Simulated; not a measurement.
# Te_N in GaN (F-43m), charge +1

How does the lattice of GaN (F-43m) respond to Te_N at charge +1, and which states lie at the filling edge? The model is a cell of 54 host atoms with 1 N taken out and 1 Te put in.

Program: an electronic-structure code. Level of theory: plane-wave PAW DFT, r2SCAN; relaxation and single points of a defect supercell at fixed charge in a uniform background. Results are calculated unless marked as measured.

## (1) Set-up

The cell holds 54 atoms: 27 Ga, 26 N and 1 Te. Its edges and angles: a = 9.542 Å, b = 9.542 Å, c = 9.542 Å, α = 60.0°, β = 60.0°, γ = 60.0°. It derives from GaN (space group F-43m). Nearest the centre at fractional (0.417, 0.417, 0.417): Te28 at 0.00 Å, Ga29 at 1.95 Å, Ga45 at 1.95 Å, Ga33 at 1.95 Å, Ga27 at 1.95 Å, N46 at 3.18 Å, N34 at 3.18 Å, N16 at 3.18 Å. The cell carries charge +1.

Structure file:

```xyz
54
Lattice="0.0000 6.7473 6.7473 6.7473 0.0000 6.7473 6.7473 6.7473 0.0000" Properties=species:S:1:pos:R:3 pbc="T T T"
Ga    0.0000    0.0000    0.0000
N     1.1245    1.1245    1.1245
Ga    2.2491    2.2491    0.0000
N     3.3736    3.3736    1.1245
Ga    4.4982    4.4982    0.0000
N     5.6227    5.6227    1.1245
Ga    2.2491    0.0000    2.2491
N     3.3736    1.1245    3.3736
Ga    4.4982    2.2491    2.2491
N     5.6227    3.3736    3.3736
Ga    6.7473    4.4982    2.2491
N     7.8718    5.6227    3.3736
Ga    4.4982    0.0000    4.4982
N     5.6227    1.1245    5.6227
Ga    6.7473    2.2491    4.4982
N     7.8718    3.3736    5.6227
Ga    8.9964    4.4982    4.4982
N    10.1209    5.6227    5.6227
Ga    0.0000    2.2491    2.2491
N     1.1245    3.3736    3.3736
Ga    2.2491    4.4982    2.2491
N     3.3736    5.6227    3.3736
Ga    4.4982    6.7473    2.2491
N     5.6227    7.8718    3.3736
Ga    2.2491    2.2491    4.4982
N     3.3736    3.3736    5.6227
Ga    4.4982    4.4982    4.4982
Te    5.6227    5.6227    5.6227
Ga    6.7473    6.7473    4.4982
N     7.8718    7.8718    5.6227
Ga    4.4982    2.2491    6.7473
N     5.6227    3.3736    7.8718
Ga    6.7473    4.4982    6.7473
N     7.8718    5.6227    7.8718
Ga    8.9964    6.7473    6.7473
N    10.1209    7.8718    7.8718
Ga    0.0000    4.4982    4.4982
N     1.1245    5.6227    5.6227
Ga    2.2491    6.7473    4.4982
N     3.3736    7.8718    5.6227
Ga    4.4982    8.9964    4.4982
N     5.6227   10.1209    5.6227
Ga    2.2491    4.4982    6.7473
N     3.3736    5.6227    7.8718
Ga    4.4982    6.7473    6.7473
N     5.6227    7.8718    7.8718
Ga    6.7473    8.9964    6.7473
N     7.8718   10.1209    7.8718
Ga    4.4982    4.4982    8.9964
N     5.6227    5.6227   10.1209
Ga    6.7473    6.7473    8.9964
N     7.8718    7.8718   10.1209
Ga    8.9964    8.9964    8.9964
N    10.1209   10.1209   10.1209
```

The host's dielectric constants go in as inputs: 6.00 for the electrons alone, 10.56 with the ions, computed on the host (DFPT, PBEsol, on the r2SCAN cell), and a cell off the functional's own equilibrium shifts the ionic part.

The cell's shortest repeat is 9.5 Å.

## (2) Geometry, r2SCAN

Random displacements of about 0.05 Å break the site symmetry at the start, so that the relaxation can reach a distorted minimum if there is one. Forces are taken on a 2×2×2 shifted mesh. The cell holds 1 electron fewer than the neutral one, with a uniform background that keeps it neutral on the whole.

qp1.relax/input.yaml

```yaml
crystal:
  lattice:
    - [0.0, 2.24909694, 2.24909694]
    - [2.24909694, 0.0, 2.24909694]
    - [2.24909694, 2.24909694, 0.0]
  atoms:
    - { symbol: Ga, position: [0.0, 0.0, 0.0] }
    - { symbol: "N", position: [0.25, 0.25, 0.25] }
  supercell: [3, 3, 3]
  defects: [{ substitution: { at: 27, symbol: Te } }]
total_charge: 1
basis:
  ecutwfc: 500
  xc_grid: 2
hamiltonian:
  xc: r2scan
  pseudopotentials: { kind: paw, paw: { folder: soft_1 } }
kpoints:
  mp_grid: { grid: [2, 2, 2], shift: [0.5, 0.5, 0.5] }
scf:
  occupations: { method: fixed }
  max_iter: 100
output:
  forces: true
  charged_corrections: { epsilon: 6.0, static_epsilon: 10.56 }
relax:
  f_tol: 0.02
  max_steps: 80
  random_displacement: { amplitude: 0.05, seed: 3449 }
checkpoint:
  write: "../qp1.relax.run"
  compress: false
  write_wavefunctions: true
  write_every: 100000
```

Started as:

```
$ dft run input.yaml --threads 4 --pin off --max-ram 15073MiB --backend cpu --events-out ev --progress --plain --runs-dir out
```

Numbers of over 12 decimals in the logs are rounded to 6 here.

Log:

```text
[... repeated set-up lines and file paths are left out, and long positions are rounded to six places ...]
Engine: dft, aarch64-unknown-linux-gnu
Pseudopotentials: kind: paw
Pseudopotential: Ga, paw, valence charge 13, recommended cutoff 500 eV (meta_gga), soft_1/Ga.paw
Pseudopotential: N, paw, valence charge 5, recommended cutoff 500 eV (meta_gga), soft_1/N.paw
Pseudopotential: Te, paw, valence charge 16, recommended cutoff 500 eV (meta_gga), soft_1/Te.paw
Functional definition: r2SCAN
  parameter k0 = 0.174
  parameter k1 = 0.065
  parameter a1 = 4.9479
  exchange = r2scan_x(k0 = k0, k1 = k1, a1 = a1)
  correlation = r2scan_c
Crystal: 54 atoms, lattice volume = 614.353 Å³
Basis set: ecut = 500 eV, 15593 PW (Γ), exchange–correlation on 144×144×144 points (8 copies of the dense FFT grid, shifted against one another)
Bands: 302, of which v1, the nominal top of the filled ones, is band 248 counted from 1 (247 counted from 0)
Symmetry: 1 space group operations
k-points: 4 of 8 (time reversal used)
Non-local potential: Ga, projectors of the file, l = 0: 2, l = 1: 2, l = 2: 3, l = 3: 1
Non-local potential: N, projectors of the file, l = 0: 2, l = 1: 2, l = 2: 1
Non-local potential: Te, projectors of the file, l = 0: 2, l = 1: 2, l = 2: 2, l = 3: 1
PAW form: soft (Blöchl's): semilocal exchange-correlation on the pseudo side does not see the compensation charge
PAW frozen core: Ga, regenerated for the run's functional (the file was generated under x = pbe(κ = 0.804, μ = 0.219515), c = pbe(β = 0.066725))
PAW frozen core: N, regenerated for the run's functional (the file was generated under x = pbe(κ = 0.804, μ = 0.219515), c = pbe(β = 0.066725))
PAW frozen core: Te, regenerated for the run's functional (the file was generated under x = pbe(κ = 0.804, μ = 0.219515), c = pbe(β = 0.066725))
PAW one-centre angular grid: Ga, 590 points (default); XC on 160 Gauss nodes
PAW one-centre angular grid: N, 302 points (default); XC on 160 Gauss nodes
PAW one-centre angular grid: Te, 590 points (default); XC on 160 Gauss nodes
Initial density: superposition of atomic densities (chi_scale 0.1, normalization cell, long waves kept (reshape's long-wave potential 0.27 eV rms))
Initial wavefunctions: pseudopotential atomic-orbital guess
Functional: x = r2scan, c = r2scan; τ floored in thin density (d = 2e-4 eV/Å³)
SCF iter   1: F=—  HF=-119378.443913 eV  |F-HF|=—  |Δ(HF+E_count)|=         —  Δρ=1.18e-1  dr2=6.72e1  dr2_τ=7.41e0  ethr=3.10e-3  ⟨swp⟩=6.0  Hψ=4187  notcnv=0  defer=203
preconditioner: auto → Resta (q_TF=auto, 2.633 Å⁻¹)  ε∞=4.4  [insulator: Δε(μ)=3.424 eV  Ē_g=18.021 eV  n_scr=168 (ndim 8)  ℏωp=33.0 eV  f_vac=0.000  ε∞_Penn≈4.4]
SCF iter   2: F=—  HF=-119364.326507 eV  |F-HF|=—  |Δ(HF+E_count)|=    1.41e1  Δρ=5.24e-2  dr2=9.88e0  dr2_τ=9.59e-1  ethr=3.10e-3  ⟨swp⟩=3.0  Hψ=2321  notcnv=0  defer=205
SCF iter   3: F=—  HF=-119365.030951 eV  |F-HF|=—  |Δ(HF+E_count)|=   7.04e-1  Δρ=1.80e-2  dr2=1.61e0  dr2_τ=1.10e-1  ethr=1.99e-3  ⟨swp⟩=3.0  Hψ=2006  notcnv=0  defer=208
SCF iter   4: F=—  HF=-119364.914765 eV  |F-HF|=—  |Δ(HF+E_count)|=   1.16e-1  Δρ=4.12e-3  dr2=6.07e-2  dr2_τ=2.83e-3  ethr=3.25e-4  ⟨swp⟩=4.0  Hψ=2310  notcnv=0  defer=208
SCF iter   5: F=—  HF=-119364.960678 eV  |F-HF|=—  |Δ(HF+E_count)|=   4.59e-2  Δρ=1.67e-3  dr2=1.51e-2  dr2_τ=1.44e-3  ethr=1.22e-5  ⟨swp⟩=3.0  Hψ=1999  notcnv=0  defer=208
SCF iter   6: F=—  HF=-119364.952386 eV  |F-HF|=—  |Δ(HF+E_count)|=   8.29e-3  Δρ=3.96e-4  dr2=9.29e-4  dr2_τ=3.17e-5  ethr=3.04e-6  ⟨swp⟩=2.0  Hψ=1991  notcnv=0  defer=208
SCF iter   7: F=—  HF=-119364.952622 eV  |F-HF|=—  |Δ(HF+E_count)|=   2.36e-4  Δρ=1.47e-4  dr2=1.03e-4  dr2_τ=1.48e-5  ethr=1.87e-7  ⟨swp⟩=2.0  Hψ=2185  notcnv=0  defer=208
SCF iter   8: F=—  HF=-119364.952658 eV  |F-HF|=—  |Δ(HF+E_count)|=   3.56e-5  Δρ=5.67e-5  dr2=1.59e-5  dr2_τ=1.44e-6  ethr=2.09e-8  ⟨swp⟩=2.0  Hψ=1983  notcnv=0  defer=208
SCF iter   9: F=-119364.952663 eV  HF=-119364.952663 eV  |F-HF|=9.13e-7  |Δ(HF+E_count)|=   5.41e-6  Δρ=1.79e-5  dr2=1.77e-6  dr2_τ=8.89e-8  ethr=2.02e-9  ⟨swp⟩=4.0  Hψ=4180  notcnv=0
SCF 1 converged in 9 iterations: F = -119364.952663 eV  dr2 = 1.77e-6
  greatest PAW one-centre occupation: 0.999 electrons in one spin orbital (limit 2), on the Te atom at site 27 (counted from 0), in its partial waves of l = 2
relax step   1: F+E_penalty+E_count = -119364.95266253 eV  Δ(F+E_penalty+E_count) = +0.000e0 eV  max|allowed force component| = 1.217e1 eV/Å  Δτ_max = 0.0000 Å  (9 SCF iters, dr2 threshold 1.00e-5 eV, accepted)
[... the SCF cycles and remarks between the steps are left out from here to the last step ...]
relax step   2: F+E_penalty+E_count = -119374.08597252 eV  Δ(F+E_penalty+E_count) = -9.133e0 eV  max|allowed force component| = 4.762e0 eV/Å  Δτ_max = 0.1995 Å  (7 SCF iters, dr2 threshold 1.00e-4 eV, accepted)
relax step   3: F+E_penalty+E_count = -119377.68677659 eV  Δ(F+E_penalty+E_count) = -3.601e0 eV  max|allowed force component| = 9.704e-1 eV/Å  Δτ_max = 0.2000 Å  (7 SCF iters, dr2 threshold 1.00e-4 eV, accepted)
relax step   4: F+E_penalty+E_count = -119377.90651258 eV  Δ(F+E_penalty+E_count) = -2.197e-1 eV  max|allowed force component| = 2.366e-1 eV/Å  Δτ_max = 0.0745 Å  (6 SCF iters, dr2 threshold 5.89e-5 eV, accepted)
relax step   5: F+E_penalty+E_count = -119377.92125212 eV  Δ(F+E_penalty+E_count) = -1.474e-2 eV  max|allowed force component| = 2.372e-2 eV/Å  Δτ_max = 0.0186 Å  (6 SCF iters, dr2 threshold 3.50e-6 eV, accepted)
SCF iter   1: F=—  HF=-119377.921364 eV  |F-HF|=—  |Δ(HF+E_count)|=         —  Δρ=3.07e-4  dr2=2.17e-4  dr2_τ=3.66e-4  ethr=6.07e-7  ⟨swp⟩=4.0  Hψ=2736  notcnv=0  defer=208
SCF iter   2: F=—  HF=-119377.921523 eV  |F-HF|=—  |Δ(HF+E_count)|=   1.59e-4  Δρ=1.55e-4  dr2=4.73e-5  dr2_τ=7.41e-7  ethr=4.38e-8  ⟨swp⟩=2.0  Hψ=2294  notcnv=0  defer=196
SCF iter   3: F=—  HF=-119377.921506 eV  |F-HF|=—  |Δ(HF+E_count)|=   1.71e-5  Δρ=2.25e-5  dr2=2.92e-6  dr2_τ=2.63e-7  ethr=9.53e-9  ⟨swp⟩=2.0  Hψ=1958  notcnv=0  defer=196
SCF iter   4: F=—  HF=-119377.921507 eV  |F-HF|=—  |Δ(HF+E_count)|=   1.08e-6  Δρ=1.12e-5  dr2=6.38e-7  dr2_τ=8.48e-8  ethr=5.89e-10  ⟨swp⟩=2.0  Hψ=1984  notcnv=0  defer=196
SCF iter   5: F=—  HF=-119377.921507 eV  |F-HF|=—  |Δ(HF+E_count)|=   1.31e-8  Δρ=4.04e-6  dr2=1.02e-7  dr2_τ=2.88e-9  ethr=1.29e-10  ⟨swp⟩=2.0  Hψ=1980  notcnv=0  defer=196
SCF iter   6: F=-119377.921507 eV  HF=-119377.921507 eV  |F-HF|=9.37e-9  |Δ(HF+E_count)|=   4.09e-9  Δρ=1.44e-6  dr2=1.22e-8  dr2_τ=1.35e-9  ethr=2.02e-11  ⟨swp⟩=4.0  Hψ=3212  notcnv=0
SCF 6 converged in 6 iterations: F = -119377.921507 eV  dr2 = 1.22e-8
relax step   6: F+E_penalty+E_count = -119377.92150666 eV  Δ(F+E_penalty+E_count) = -2.545e-4 eV  max|allowed force component| = 1.429e-3 eV/Å  Δτ_max = 0.0019 Å  (6 SCF iters, accepted)
NSCF: frozen V_eff on 4 k-points
the band table was solved once a step of the walk had ended and its energy, with any forces and stress, was formed, with the checks that follow a solve (4687 applications of the Hamiltonian). They found nothing against the state; [...]
iter 1 solved again at ethr=2.45e-12 eV; its pass at ethr=3.10e-3 eV (dr2=1.22e-8 eV) is discarded
SCF iter   1: F=—  HF=-119377.921507 eV  |F-HF|=—  |Δ(HF+E_count)|=         —  Δρ=1.44e-6  dr2=1.22e-8  dr2_τ=1.35e-9  ethr=2.45e-12  ⟨swp⟩=2.5  Hψ=4231  notcnv=0
SCF iter   2: F=-119377.921507 eV  HF=-119377.921507 eV  |F-HF|=9.90e-10  |Δ(HF+E_count)|=   1.56e-9  Δρ=6.93e-7  dr2=3.18e-9  dr2_τ=1.83e-10  ethr=2.45e-12  ⟨swp⟩=3.0  Hψ=3184  notcnv=0
SCF 7 converged in 2 iterations: F = -119377.921507 eV  dr2 = 3.18e-9
NSCF: frozen V_eff on 4 k-points
the band table was solved once a step of the walk had ended and its energy, with any forces and stress, was formed, with the checks that follow a solve (3667 applications of the Hamiltonian). They found nothing against the state; [...]
SCF converged after 2 iterations
Free energy (F): -119377.921507 eV
Harris-Foulkes:  -119377.921507 eV  (|F-HF|=9.90e-10)
Internal energy: -119377.921507 eV  (E = F + TS)
E sigma→0 (E₀):  -119377.921507 eV
Fermi energy:    10.246265 eV
--- Per-component energies (eV) ---
  E_band       = -426.869686
  E_kinetic    = 6557.747226
  E_local      = -38827.341046  (includes V_loc(G=0)·N_el)
  E_nonlocal   = -1398.378549
  E_hartree    = 24718.858402
  E_xc         = -3185.984251
  E_vxc        = -3810.522926  (∫ρ·V_xc dr)
  E_paw        = -62383.910937  (= ΣΔE_a)
  E_vpaw       = -12593.790806  (= ΣTr[D̂ρ^β])
  E_aug_tail   = 0.000600  (compensation charges beyond the density's cutoff)
  E_vtau       = 207.699111  (kinetic-family band-sum trace: ∫τ·v_τ [+ j·A + Jᵃ·Aᵃ] dr)
  E_ewald      = -44840.796377
  E_core_change = -18.116575  (= ΣΔE_core)
  E_smearing   = -0.000000  (= −TS)
  E_closure    = -0.000000  (closes the sum)
  E_deformation_potential = 18.652573  (in the stress; not in F)
  Σ components = -119377.921507   (vs F -119377.921507, Δ=0.00e0)
--- Forces (eV/Å), atoms counted from 1 ---
  atom   1  Ga    -0.00009955     0.00004644    -0.00009281
  atom   2  N      0.00034949     0.00021201    -0.00001555
  [... 9 atoms left out ...]
  atom  12  N      0.00040165    -0.00021576    -0.00046283
  [... 3 atoms left out ...]
  atom  16  N      0.00058817    -0.00057572     0.00002556
  [... 10 atoms left out ...]
  atom  27  Ga     0.00035115    -0.00039596     0.00023001
  atom  28  Te    -0.00103998    -0.00068572    -0.00070644
  atom  29  Ga     0.00073616     0.00002316    -0.00035236
  atom  30  N     -0.00014194    -0.00007993     0.00152513
  [... 2 atoms left out ...]
  atom  33  Ga    -0.00005818     0.00019958    -0.00019006
  atom  34  N      0.00023648     0.00117465    -0.00026195
  [... 10 atoms left out ...]
  atom  45  Ga    -0.00014535    -0.00026410    -0.00014479
  atom  46  N      0.00104835    -0.00002030    -0.00000892
  [... 8 atoms left out ...]
  max |Σ_I F_I| component: 5.23e-3 eV/Å
--- Charged-cell corrections in eV (Makov–Payne, q = +1.000 e, ε = 10.560) ---
  F (periodic)     = -119377.921507  (uncorrected; the corrections below are reported, never added to it)
  E_corr1          = +0.231646  (monopole, q²α_M/2εL)
  F Makov-Payne    = -119377.689861  (F + E_corr1; no measured alignment; for a localised charge, not one spread in a band: unchecked)
  no potential alignment in this run, which stands beside a crystal: run the host's input off dft write-host-input, and read the two finished runs by dft place-levels (neither reads a slab, a wire or a sheet, whose cell leaves a vacuum)
--- Band table (eV) ---
  k-point 0: bands = ["-26.2857", "-26.2844", "-26.2844", "-26.2435", [... 294 left out ...] "19.4816", "19.4942", "19.7641", "20.4277"]
  k-point 1: bands = ["-26.2857", "-26.2844", "-26.2844", "-26.2435", [... 294 left out ...] "19.1373", "19.2589", "19.4964", "19.8358"]
  [... further k-points left out ...]
--- Relaxed structure (6 steps of the walk, 6 accepted, 0 SCFs on fresh bases) ---
  F+E_penalty+E_count = -119377.92150666 eV   max|allowed force component| = 1.429e-3 eV/Å
  atoms:
    - { symbol: Ga, position: [-0.000457, -0.000574, 0.000161] }
    - { symbol: N, position: [0.083141, 0.083010, 0.083741] }
    [... 9 atoms left out ...]
    - { symbol: N, position: [0.075177, 0.417214, 0.756209] }
    [... 3 atoms left out ...]
    - { symbol: N, position: [0.075173, 0.755477, 0.417956] }
    [... 10 atoms left out ...]
    - { symbol: Ga, position: [0.314865, 0.314737, 0.315496] }
    - { symbol: Te, position: [0.416362, 0.416252, 0.416979] }
    - { symbol: Ga, position: [0.314866, 0.314732, 0.721470] }
    - { symbol: N, position: [0.417338, 0.417225, 0.756201] }
    [... 2 atoms left out ...]
    - { symbol: Ga, position: [0.314855, 0.720746, 0.315482] }
    - { symbol: N, position: [0.417338, 0.755476, 0.417960] }
    [... 10 atoms left out ...]
    - { symbol: Ga, position: [0.720857, 0.314750, 0.315488] }
    - { symbol: N, position: [0.755582, 0.417241, 0.417962] }
    [... 8 atoms left out ...]
```

Elapsed: 7.1 min, on 4 threads of Arm Neoverse V1, shared host; peak memory 5.4 GiB.

Step by step:

```
step  energy less that of the first step (eV)  largest force component (eV/Å)
   1                                   0.0000                         12.1676
   2                                  -9.1333                          4.7624
   3                                 -12.7341                          0.9704
   4                                 -12.9538                          0.2366
   5                                 -12.9686                          0.0237
   6                                 -12.9688                          0.0014
```

The atoms that moved most (Å, from the sites as typed, ahead of the random displacement, the mean shift of all atoms taken out):

```csv
atom,dx,dy,dz,length
Ga33,0.245,-0.245,0.245,0.425
Ga45,-0.245,0.245,0.245,0.425
Ga29,0.245,0.245,-0.245,0.425
Ga27,-0.245,-0.245,-0.245,0.425
N24,-0.013,0.046,-0.046,0.067
N46,0.013,0.046,0.046,0.067
N34,0.046,0.013,0.046,0.067
N16,0.046,-0.046,-0.013,0.067
```

The largest force component ends at 0.0014 eV/Å, within the tolerance of 0.02 eV/Å. The energy fell by 12.97 eV, counted from the randomly displaced start.

Neighbours of Te28 at the end:

| atom | distance (Å) |
| --- | --- |
| Ga29 | 2.372 |
| Ga33 | 2.372 |
| Ga27 | 2.372 |
| Ga45 | 2.372 |
| N26 | 3.246 |
| N10 | 3.246 |
| N30 | 3.246 |
| N32 | 3.246 |
| N44 | 3.246 |
| N22 | 3.246 |
| N34 | 3.246 |
| N46 | 3.246 |
| N12 | 3.246 |
| N16 | 3.246 |
| N40 | 3.246 |
| N24 | 3.246 |

[end of part 1 of 2]

[Logs are printed without paths, hosts, clocks, repeated set-up lines and the standing remarks that a program may print on its own settings, such as how far it seeks lower states.]

[Hosts, paths, dates, database ids (printed as entryN), source tags and the programs' standing remarks are cut or masked in the printed files.]

[A defect's name tells the site on which it was built; relaxed atoms can leave that site.]

[For some hosts the program warned that the k-mesh of the response run may be too coarse for force constants and the static dielectric constant; such warnings are not shown here.]
